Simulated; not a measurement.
# TiFe (Pm-3m): phonon inputs changed

Wanted: the effect of changed and faulty phonon settings on TiFe (Pm-3m).

Method: DFT PBEsol, scalar-relativistic, plane waves, PAW.

### Step 1. The starting structure

Symmetry: Pm-3m, No. 221, cubic system. Conventional cell: a = 2.916 Å, b = 2.916 Å, c = 2.916 Å, α = 90.00°, β = 90.00°, γ = 90.00°. Nearest to Ti lie 8 Fe at 2.53 Å. Fe has 8 Ti at 2.53 Å nearest. Farther neighbours are not listed.

Structure file:

```cif
data_structure
_symmetry_space_group_name_H-M 'P 1'
_symmetry_Int_Tables_number 1
_cell_length_a 2.9161
_cell_length_b 2.9161
_cell_length_c 2.9161
_cell_angle_alpha 90.000
_cell_angle_beta 90.000
_cell_angle_gamma 90.000
_cell_volume 24.80
loop_
_atom_site_label
_atom_site_type_symbol
_atom_site_fract_x
_atom_site_fract_y
_atom_site_fract_z
_atom_site_occupancy
Ti1 Ti 0.50000 0.50000 0.50000 1
Fe2 Fe 0.00000 0.00000 0.00000 1
```

### Step 2. Modes at Γ

The cell comes from relaxations at this level that are not shown. The zone centre comes first: it holds the modes that light can see, as far as symmetry allows. No field response is asked, since the mesh shows no gap.

input.yaml reads:

```yaml
crystal:
  lattice:
    - [2.9160918122, 0.0, 0.0]
    - [0.0, 2.9160918122, 0.0]
    - [0.0, 0.0, 2.9160918122]
  atoms:
    - { symbol: Ti, position: [0.5, 0.5, 0.5] }
    - { symbol: Fe, position: [0.0, 0.0, 0.0] }
kpoints:
  mp_grid: { grid: [16, 16, 16] }
hamiltonian:
  xc: pbesol
scf:
  occupations: { method: methfessel_paxton, width: 0.15 }
output:
  eigenvalues: true
phonons:
  method: dfpt
```

Command:

```bash
$ dft run input.yaml --threads 4 --pin off --max-ram 7168MiB --backend cpu --events-out ev --progress --plain --runs-dir out
```

Numbers of over 12 decimals in the logs are rounded to 6 here.

Log:

```text
Engine: dft, aarch64-unknown-linux-gnu
Pseudopotentials: kind: paw
Pseudopotential: Ti, paw, valence charge 12, recommended cutoff 420 eV (normal), Ti.paw
Pseudopotential: Fe, paw, valence charge 16, recommended cutoff 420 eV (normal), Fe.paw
Functional definition: PBEsol
  exchange = pbesol_x
  correlation = pbesol_c
Crystal: 2 atoms, lattice volume = 24.797 Å³
Basis set: ecut = 420 eV, 461 PW (Γ), exchange–correlation on 40×40×40 points (8 copies of the dense FFT grid, shifted against one another)
Bands: 18, of which v1, the nominal top of the filled ones, is band 14 counted from 1 (13 counted from 0)
Symmetry: 48 space group operations
k-points: 405 of 4096 (irreducible under 8 space group operations, time reversal used)
Non-local potential: Ti, projectors of the file, l = 0: 3, l = 1: 2, l = 2: 3, l = 3: 1
Non-local potential: Fe, projectors of the file, l = 0: 3, l = 1: 2, l = 2: 3, l = 3: 1
PAW form: soft (Blöchl's): semilocal exchange-correlation on the pseudo side does not see the compensation charge
PAW frozen core: Ti, regenerated for the run's functional, and the local potential with it (the file was generated under x = pbe(κ = 0.804, μ = 0.219515), c = pbe(β = 0.066725))
PAW frozen core: Fe, regenerated for the run's functional, and the local potential with it (the file was generated under x = pbe(κ = 0.804, μ = 0.219515), c = pbe(β = 0.066725))
PAW one-centre angular grid: Ti, 590 points (default); XC on 64 Gauss nodes
PAW one-centre angular grid: Fe, 590 points (default); XC on 64 Gauss nodes
Initial density: superposition of atomic densities (neutral atoms: chi_scale 0, normalization atom), corrected by the library's trained network
Initial wavefunctions: pseudopotential atomic-orbital guess
Functional: x = pbesol(κ = 0.804, μ = 0.123457), c = pbesol(β = 0.046)
SCF iter   1: F=—  HF=-6923.705639 eV  |F-HF|=—  |Δ(HF+E_count)|=         —  Δρ=2.19e-2  dr2=9.57e-2  ethr=1.77e-3  ⟨swp⟩=3.6  Hψ=26435  notcnv=0
preconditioner: auto → none  [metal: Δε(μ)=0.004 eV  Ē_g=3.908 eV  σ=0.150 eV  W_gap=0.02  n_scr=6 (ndim 8)  ℏωp=25.8 eV  f_vac=0.000  D(μ)=0.42/eV (n_scr^D=0)  sad-step TF]
SCF iter   2: F=—  HF=-6923.698269 eV  |F-HF|=—  |Δ(HF+E_count)|=   7.37e-3  S|Δr|=    0.00e0  Δρ=8.37e-3  dr2=1.60e-2  ethr=3.42e-4  ⟨swp⟩=2.0  Hψ=11886  notcnv=0
SCF iter   3: F=—  HF=-6923.697281 eV  |F-HF|=—  |Δ(HF+E_count)|=   9.88e-4  S|Δr|=    0.00e0  Δρ=1.53e-3  dr2=4.93e-4  ethr=5.72e-5  ⟨swp⟩=1.0  Hψ=7290  notcnv=0
SCF iter   4: F=—  HF=-6923.697253 eV  |F-HF|=—  |Δ(HF+E_count)|=   2.84e-5  S|Δr|=    0.00e0  Δρ=2.69e-4  dr2=9.83e-6  ethr=1.76e-6  ⟨swp⟩=2.1  Hψ=8288  notcnv=0
SCF iter   5: F=—  HF=-6923.697261 eV  |F-HF|=—  |Δ(HF+E_count)|=   7.69e-6  S|Δr|=    0.00e0  Δρ=2.36e-5  dr2=1.06e-7  ethr=3.51e-8  ⟨swp⟩=2.0  Hψ=9390  notcnv=0
SCF iter   6: F=—  HF=-6923.697257 eV  |F-HF|=—  |Δ(HF+E_count)|=   3.44e-6  S|Δr|=    0.00e0  Δρ=2.60e-6  dr2=7.05e-10  ethr=3.78e-10  ⟨swp⟩=2.0  Hψ=9660  notcnv=0
SCF iter   7: F=-6923.697257 eV  HF=-6923.697257 eV  |F-HF|=2.73e-12  |Δ(HF+E_count)|=  1.49e-10  S|Δr|=    0.00e0  Δρ=1.90e-7  dr2=3.43e-12  ethr=1.00e-12  ⟨swp⟩=4.0  Hψ=37070  notcnv=0
SCF 1 converged in 7 iterations: F = -6923.697257 eV  dr2 = 3.43e-12
  greatest PAW one-centre occupation: 1.000 electrons in one spin orbital (limit 2), on the Fe atom at site 1 (counted from 0), in its partial waves of l = 0
DFPT response loops at Γ: preconditioner auto → Kerker (q_TF=auto, 2.784 Å⁻¹) (partly filled bands, converged f_vac=0.000); β = 1.00, the filter's whole step (`scf.mixing.beta` (0.50) is not read by the response loops under this deck's `scf.mixing.preconditioner`; to damp them name `kerker` or `kerker_dos`, under which they read `scf.mixing.beta`, and type it under 1.00, their step now; both keys bind the ground state too); Broyden in place of MSR1
SCF converged after 7 iterations
Stability not checked: this state was not tested for a lower state beside it, because cold or Methfessel-Paxton smearing, or corrected tetrahedra, fill the levels in a way that the test cannot read (fill_not_monotonic; see scf.lower_state_search)
Free energy (F): -6923.697257 eV
Harris-Foulkes:  -6923.697257 eV  (|F-HF|=2.73e-12)
Internal energy: -6923.698290 eV  (E = F + TS)
E sigma→0 (E₀):  -6923.697515 eV
Entropy (-TS):   0.001033 eV (0.517 meV/atom)
Fermi energy:    18.132022 eV
--- Per-component energies (eV) ---
  E_band       = -321.446852
  E_kinetic    = 632.384032
  E_local      = -2855.237322  (includes V_loc(G=0)·N_el)
  E_nonlocal   = 223.392330
  E_hartree    = 1210.759525
  E_xc         = -216.987764
  E_vxc        = -277.158346  (∫ρ·V_xc dr)
  E_paw        = -2355.905267  (= ΣΔE_a)
  E_vpaw       = -466.347629  (= ΣTr[D̂ρ^β])
  E_aug_tail   = 0.000935  (compensation charges beyond the density's cutoff)
  E_ewald      = -3562.423345
  E_core_change = 0.318586  (= ΣΔE_core)
  E_smearing   = 0.001033  (= −TS)
  E_closure    = -0.000000  (closes the sum)
  Σ components = -6923.697257   (vs F -6923.697257, Δ=0.00e0)
--- Band table (eV; the first three rows and the last of 405) ---
  k-point 0: bands = [... 10 lower, 14.1449, 17.0802, 17.0802, 17.0802, 19.4591, 19.4591, 21.5112, 21.5112]
  k-point 1: bands = [... 10 lower, 14.1905, 17.0738, 17.0738, 17.0990, 19.4066, 19.4795, 21.3810, 21.3810]
  k-point 2: bands = [... 10 lower, 14.3192, 17.0570, 17.0570, 17.1538, 19.2516, 19.5342, 21.0405, 21.0405]
  k-point 404: bands = [... 10 lower, 15.9250, 16.1058, 16.1058, 16.1058, 18.2090, 18.2090, 21.8319, 21.8319]
--- Phonons (Γ-DFPT): 2 representative perturbations + reference, on 405 of 4096 k-points (Σ response iterations 6) ---
  k mesh reduced under 8 symmetry operations, with k and −k counted as one. Each operation leaves every solved perturbation unchanged. A smaller set is not used because it would not reduce the number of displacements times k-points to solve
  ASR residual: 8.792e-5 → 0.000e0 eV/Å²; symmetrization residual: 9.375e-6 eV/Å²
  ASR residual per site (eV/Å²): 5.37e-5 8.79e-5
  Γ frequencies (cm⁻¹): 0.00 0.00 0.00 251.57 251.57 251.57
  non-analytic LO–TO correction: not included (Born effective charges unavailable; polar crystals: no LO–TO splitting at Γ)
```

Run time: 14 s. Hardware: 4 threads of Arm Neoverse V1, shared host; peak memory 0.89 GiB.

In the SCF lines HF is the Harris–Foulkes energy and dr2 the Hartree energy of the density residual, in eV; the loop may stop once dr2 is under the threshold and the program's other checks hold. Hψ counts applications of the Hamiltonian.

This run has no spin polarisation, although Fe can carry a moment.

This step gave:

| Quantity | Value |
| --- | --- |
| volume per atom | 12.40 Å³ |
| gap on the k-mesh | 0 eV |
| sum-rule residual before enforcement | 8.79e-5 eV/Å² |
| point group | m-3m |
| highest optical mode at the zone centre (no LO-TO term) | 251.6 cm⁻¹ |
| lowest optical zone-centre mode | 251.6 cm⁻¹ |

Patterns of degenerate modes are one choice out of their space. Modes at Γ, with each element's share of the kinetic energy:

```csv
mode,frequency (cm⁻¹),symmetry,Ti %,Fe %
1,0.0,acoustic,46,54
2,0.0,acoustic,46,54
3,0.0,acoustic,46,54
4,251.6,T1u,54,46
5,251.6,T1u,54,46
6,251.6,T1u,54,46
```

Displacements in mode 4 (251.6 cm⁻¹), the largest set to 1:
```
Ti1  0.11  1.00  0.00
Fe2 -0.09 -0.86  0.00
```

Before it was imposed, the acoustic sum rule was missed by 8.8e-5 eV/Å². Small misses are needed for a sound result but don't prove that mesh and cutoff are converged. The lowest optical mode is real, 252 cm⁻¹.

### Step 3. Phonons on a q mesh

Stability and thermal properties need the whole zone. Linear response on a 4×4×4 q mesh gives force constants as far as a supercell of that size would.

input.yaml, as its differences from that of step 2:

```diff
@@ -18 +18,8 @@
   method: dfpt
+  qmesh: [4, 4, 4]
+  temperatures: { t_max: 1000, t_step: 50 }
+  qpath:
+    path:
+      - [[0.0, 0.0, 0.0], [0.0, 0.5, 0.0], [0.5, 0.5, 0.0], [0.0, 0.0, 0.0], [0.5, 0.5, 0.5], [0.0, 0.5, 0.0]]
+      - [[0.5, 0.5, 0.5], [0.5, 0.5, 0.0]]
+    npoints: 10
```

Log:

```text
[...]
Crystal: 2 atoms, lattice volume = 24.797 Å³
Basis set: ecut = 420 eV, 461 PW (Γ), exchange–correlation on 40×40×40 points (8 copies of the dense FFT grid, shifted against one another)
Bands: 18, of which v1, the nominal top of the filled ones, is band 14 counted from 1 (13 counted from 0)
Symmetry: 48 space group operations
k-points: 165 of 4096
[...]
SCF iter   1: F=—  HF=-6923.705639 eV  |F-HF|=—  |Δ(HF+E_count)|=         —  Δρ=2.19e-2  dr2=9.57e-2  ethr=1.77e-3  ⟨swp⟩=3.6  Hψ=10770  notcnv=0
[...]
SCF iter   7: F=-6923.697257 eV  HF=-6923.697257 eV  |F-HF|=1.82e-12  |Δ(HF+E_count)|=  1.56e-10  S|Δr|=    0.00e0  Δρ=1.87e-7  dr2=3.24e-12  ethr=1.00e-12  ⟨swp⟩=4.0  Hψ=15081  notcnv=0
SCF 1 converged in 7 iterations: F = -6923.697257 eV  dr2 = 3.24e-12
[...]
iter 1 solved again at ethr=2.91e-9 eV; its pass at ethr=3.10e-3 eV (dr2=8.16e-7 eV) is discarded
[...]
SCF iter   3: F=-6923.697257 eV  HF=-6923.697257 eV  |F-HF|=4.55e-12  |Δ(HF+E_count)|=  9.09e-13  S|Δr|=    0.00e0  Δρ=1.23e-7  dr2=4.10e-12  ethr=1.00e-12  ⟨swp⟩=2.1  Hψ=5968  notcnv=0
SCF 2 converged in 3 iterations: F = -6923.697257 eV  dr2 = 4.10e-12
phonons: the bands overlap, so this run is a metal and interpolates without the dipole-dipole term. If the crystal is really an insulator or semiconductor, its LO-TO splitting is missing
NSCF: frozen V_eff on 165 k-points
[...]
DFPT response loops at q = (0, 0, 0) (fractional): preconditioner auto → Kerker (q_TF=auto, 2.784 Å⁻¹) (partly filled bands, converged f_vac=0.000); β = 1.00, the filter's whole step (`scf.mixing.beta` (0.50) is not read by the response loops under this deck's `scf.mixing.preconditioner`; to damp them name `kerker` or `kerker_dos`, under which they read `scf.mixing.beta`, and type it under 1.00, their step now; both keys bind the ground state too); Broyden in place of MSR1
[...]
SCF converged after 7 iterations
[...]
Free energy (F): -6923.697257 eV
[...]
Internal energy: -6923.698290 eV  (E = F + TS)
E sigma→0 (E₀):  -6923.697515 eV
Entropy (-TS):   0.001033 eV (0.517 meV/atom)
Fermi energy:    18.132022 eV
[...]
--- Band table (eV; the first three rows and the last of 165) ---
  k-point 0: bands = [... 10 lower, 14.1449, 17.0802, 17.0802, 17.0802, 19.4591, 19.4591, 21.5112, 21.5112]
  k-point 1: bands = [... 10 lower, 14.1905, 17.0738, 17.0738, 17.0990, 19.4066, 19.4795, 21.3810, 21.3810]
  k-point 2: bands = [... 10 lower, 14.3192, 17.0570, 17.0570, 17.1538, 19.2516, 19.5342, 21.0405, 21.0405]
  k-point 164: bands = [... 10 lower, 15.9250, 16.1058, 16.1058, 16.1058, 18.2090, 18.2090, 21.8319, 21.8319]
--- Phonons (Γ-DFPT): 2 representative perturbations + reference (Σ response iterations 6) ---
  ASR residual: 8.239e-5 → 0.000e0 eV/Å²; symmetrization residual: 8.657e-6 eV/Å²
  ASR residual per site (eV/Å²): 4.80e-5 8.24e-5
  Γ frequencies (cm⁻¹): 0.00 0.00 0.00 251.57 251.57 251.57
--- Phonons (arbitrary-q DFPT): 10 irreducible q on the 4×4×4 mesh ---
  q = [0.0000, 0.0000, 0.0000] (star 1, of the zone-centre solve; hermiticity 2.89e-6, symmetrization 4.06e-12): -0.00 -0.00 0.00 251.57 251.57 251.57
  q = [0.0000, 0.0000, 0.2500] (star 6, 4 solved perturbations in 4032 linear systems a pass and spin channel, the states on 1296 of 4096 k-point pairs; hermiticity 6.65e-7, symmetrization 9.19e-14): 96.19 96.19 193.08 236.49 236.49 334.29
[...]
q = [0.0000, 0.2500, -0.5000] (star 12, 6 solved perturbations on 1296 of 4096 k-point pairs; hermiticity 5.59e-7, symmetrization 1.79e-8): 168.49 213.22 223.88 228.07 274.22 350.20
[...]
sum rule: each row above includes the acoustic sum rule's correction from the zone centre's row sums; it moved no ω² by more than (0.63 cm⁻¹)²
  mesh force constants: q→R imaginary residual 8.23e-19; ASR residual 8.239e-5 → 0.000e0 eV/Å²; symmetrization residual 1.066e-14 eV/Å²
  interpolated dispersion: 62 rows × 6 modes
  density of states and harmonic sums: on the 24×24×24 q-mesh, interpolated from the force constants of a 4×4×4 supercell (no non-analytic term)
  largest difference from the sums on the solved wave vectors: F 9.64e-3 eV, S 1.37e-5 and C_V 4.02e-6 eV/K
  zero-point energy: 0.089439 eV/cell   skipped modes (ω ≤ 0): 3   left out of the sums: 3.62e-5 of the cell's modes: C_V's classical limit lies that fraction below 3 k_B per atom; for a crystal, a wire or a layer, F and S can be off by more, and a phonons.interpolated_qmesh denser along its periods is the remedy for the sampling
```

It took 7.6 min on 4 threads; peak memory 3.1 GiB.

This step gave:

* sum-rule residual before enforcement: 8.24e-5 eV/Å²
* lowest frequency on the path: 0 cm⁻¹
* highest frequency on the path or at a solved wavevector: 392.7 cm⁻¹
* mean frequency: 240.5 cm⁻¹
* Debye temperature (second moment): 460 K
* logarithmic mean frequency: 231.7 cm⁻¹
* lowest mode on the q mesh (acoustic modes at Γ apart): 96.19 cm⁻¹
* zero-point energy per atom: 44.72 meV
* heat capacity at 300 K: 22.24 J/(mol atoms K)
* vibrational entropy at 300 K: 23.72 J/(mol atoms K)

Frequencies (cm⁻¹) solved at each irreducible wavevector; negative means imaginary. Frequencies by wavevector, by row:

```csv
q in reciprocal lattice units,star,mode 1,mode 2,mode 3,mode 4,mode 5,mode 6
0 0 0,1,0,0,0,251.6,251.6,251.6
0 0 0.25,6,96.2,96.2,193.1,236.5,236.5,334.3
0 0 -0.5,3,155.6,155.6,210.2,210.2,267.8,392.7
0 0.25 0.25,12,131.4,167.1,229.4,233.6,283.6,310.6
0 0.25 -0.5,12,168.5,213.2,223.9,228.1,274.2,350.2
0 -0.5 -0.5,3,178.2,210.9,241.3,241.3,313,313
0.25 0.25 0.25,8,195.2,195.2,246.2,274.6,274.6,286.3
0.25 0.25 -0.5,12,229.1,234.8,241.6,244.4,274.1,325.2
0.25 -0.5 -0.5,6,247.1,248,252.1,252.1,310.6,310.6
-0.5 -0.5 -0.5,1,269.6,269.6,269.6,304.1,304.1,304.1
```

Symmetry leaves 10 wavevectors to solve. The lowest mode among them, the acoustic zeros apart, lies at q = (0, 0, 0.25) and is real, 96.2 cm⁻¹.

### Step 4. Test: a key typed from memory

The change under test: a key typed from memory. Against the base run the input also has no q mesh and a cap on SCF iterations.

input.yaml, the sections that differ from step 3:

```yaml
scf:
  occupations: { method: methfessel_paxton, width: 0.15 }
  max_iter: 50
phonons:
  method: dfpt
  eigenvector: [2, 2, 2]
# crystal, kpoints, hamiltonian, output: as in step 3
```

Log:

```text
Error: YAML parse error: error: line 20 column 3: unknown field `eigenvector`, expected one of method, supercell, amplitude, qpath, qmesh, interpolated_qmesh, qpoints, eigenvectors, temperatures, dr2_threshold, exx_dynamical_matrix_threshold, symmetry_images, mixed_precision, dielectric, raman, dynamical_quadrupoles, non_analytic_term, field_mesh, carrier_screening, isolated, response_accuracy, lo_to_directions, rigi [...]
  --> <input>:20:3
   |
18 | phonons:
19 |   method: dfpt
20 |   eigenvector: [2, 2, 2]
   |   ^ unknown field `eigenvector`, expected one of method, supercell, amplitude, qpath, qmesh, interpolated_qmesh, qpoints, eigenvectors, temperatures, dr2_threshold, exx_dynamical_matrix_threshold, symmetry_images, mixed_precision, dielectric, raman, dynamical_quadrupoles, non_analytic_term, field_mesh, carrier_screening, isolated, response_accuracy, lo_to_directions, rigid_motions, displaced_sites, displacement_patterns, masses, electron_phonon_deformation_potentials, third_order, lattice_thermal_conductivity, electrical_resistivity, superconductivity, electron_phonon_force_constants, electron_occupations, carrier_mobility, self_consistent, thermal_expansion, commensurate_couplings
```

Wall time 0.01 s (4 threads); peak memory 0.18 GiB.

The input was rejected at the start.

The program's message: “Error: YAML parse error: error: line 20 column 3: unknown field `eigenvector`, expected one of method, supercell, amplitude, qpath, qmesh, interpolated_qmesh, qpoints, eigenvectors, temperatures, dr2_ …”

A key was misspelt on purpose.

### Step 5. Test: a typed displacement of 0.01 Å

The change under test: a typed displacement of 0.01 Å. A short step drowns in force noise and a long one picks up anharmonic terms. Against the base run the input also has finite displacements, to which this key belongs, in place of linear response, in a 2×2×2 supercell.

input.yaml, the sections that differ from step 4:

```yaml
scf:
  occupations: { method: methfessel_paxton, width: 0.15 }
phonons:
  method: fd
  supercell: [2, 2, 2]
  temperatures: { t_max: 1000, t_step: 50 }
  qpath:
    path:
      - [[0.0, 0.0, 0.0], [0.0, 0.5, 0.0], [0.5, 0.5, 0.0], [0.0, 0.0, 0.0], [0.5, 0.5, 0.5], [0.0, 0.5, 0.0]]
      - [[0.5, 0.5, 0.5], [0.5, 0.5, 0.0]]
    npoints: 10
  amplitude: 0.01
# crystal, kpoints, hamiltonian, output: as in step 4
```

Log:

```text
Engine: dft, aarch64-unknown-linux-gnu
Pseudopotentials: kind: paw
Pseudopotential: Ti, paw, valence charge 12, recommended cutoff 420 eV (normal), Ti.paw
Pseudopotential: Fe, paw, valence charge 16, recommended cutoff 420 eV (normal), Fe.paw
Functional definition: PBEsol
  exchange = pbesol_x
  correlation = pbesol_c
Crystal: 16 atoms, lattice volume = 198.378 Å³
Basis set: ecut = 420 eV, 3887 PW (Γ), exchange–correlation on 80×80×80 points (8 copies of the dense FFT grid, shifted against one another)
Bands: 144, of which v1, the nominal top of the filled ones, is band 112 counted from 1 (111 counted from 0)
Symmetry: 384 space group operations
k-points: 35 of 512
Non-local potential: Ti, projectors of the file, l = 0: 3, l = 1: 2, l = 2: 3, l = 3: 1
Non-local potential: Fe, projectors of the file, l = 0: 3, l = 1: 2, l = 2: 3, l = 3: 1
PAW form: soft (Blöchl's): semilocal exchange-correlation on the pseudo side does not see the compensation charge
PAW frozen core: Ti, regenerated for the run's functional, and the local potential with it (the file was generated under x = pbe(κ = 0.804, μ = 0.219515), c = pbe(β = 0.066725))
PAW frozen core: Fe, regenerated for the run's functional, and the local potential with it (the file was generated under x = pbe(κ = 0.804, μ = 0.219515), c = pbe(β = 0.066725))
PAW one-centre angular grid: Ti, 590 points (default); XC on 64 Gauss nodes
PAW one-centre angular grid: Fe, 590 points (default); XC on 64 Gauss nodes
Initial density: handed on by an earlier stage of this run
Initial wavefunctions: those handed on with the density
Functional: x = pbesol(κ = 0.804, μ = 0.123457), c = pbesol(β = 0.046)
SCF iter   1: F=—  HF=-55389.578057 eV  |F-HF|=—  |Δ(HF+E_count)|=         —  Δρ=3.48e-7  dr2=1.76e-10  ethr=4.46e-12  ⟨swp⟩=3.0  Hψ=12702  notcnv=0
preconditioner: auto → Kerker (q_TF=auto, 2.784 Å⁻¹)  [metal: Δε(μ)=0.063 eV  Ē_g=3.871 eV  σ=0.150 eV  W_gap=0.33  n_scr=80 (ndim 8)  ℏωp=25.8 eV  f_vac=0.000  D(μ)=3.73/eV (n_scr^D=18)]
SCF iter   2: F=-55389.578057 eV  HF=-55389.578057 eV  |F-HF|=2.18e-11  |Δ(HF+E_count)|=  1.46e-11  S|Δr|=    0.00e0  Δρ=1.10e-7  dr2=1.56e-11  ethr=1.00e-12  ⟨swp⟩=3.3  Hψ=10649  notcnv=0
SCF 1 converged in 2 iterations: F = -55389.578057 eV  dr2 = 1.56e-11
[...]
Bands: 18, of which v1, the nominal top of the filled ones, is band 14 counted from 1 (13 counted from 0)
Symmetry: 48 space group operations
k-points: 165 of 4096
[...]
SCF 2 converged in 2 iterations: F = -6923.697257 eV  dr2 = 4.77e-11
[...]
phonons: the bands overlap, so this run is a metal and interpolates without the dipole-dipole term. If the crystal is really an insulator or semiconductor, its LO-TO splitting is missing
Symmetry: 6 space group operations
k-points: 65 of 512 (time reversal used)
[...]
SCF 3 converged in 8 iterations: F = -55389.577500 eV  dr2 = 7.31e-12
[...]
```

The job ended after 85 s (4 threads; peak memory 2 GiB).

The run was cut off at its time limit.

The program's message: “Warning: RAYON”

[end of part 1 of 2]

[Logs are printed without paths, hosts, clocks, repeated set-up lines and the standing remarks that a program may print on its own settings, such as how far it seeks lower states.]

[Hosts, paths, dates, database ids (printed as entryN), source tags and the programs' standing remarks are cut or masked in the printed files.]
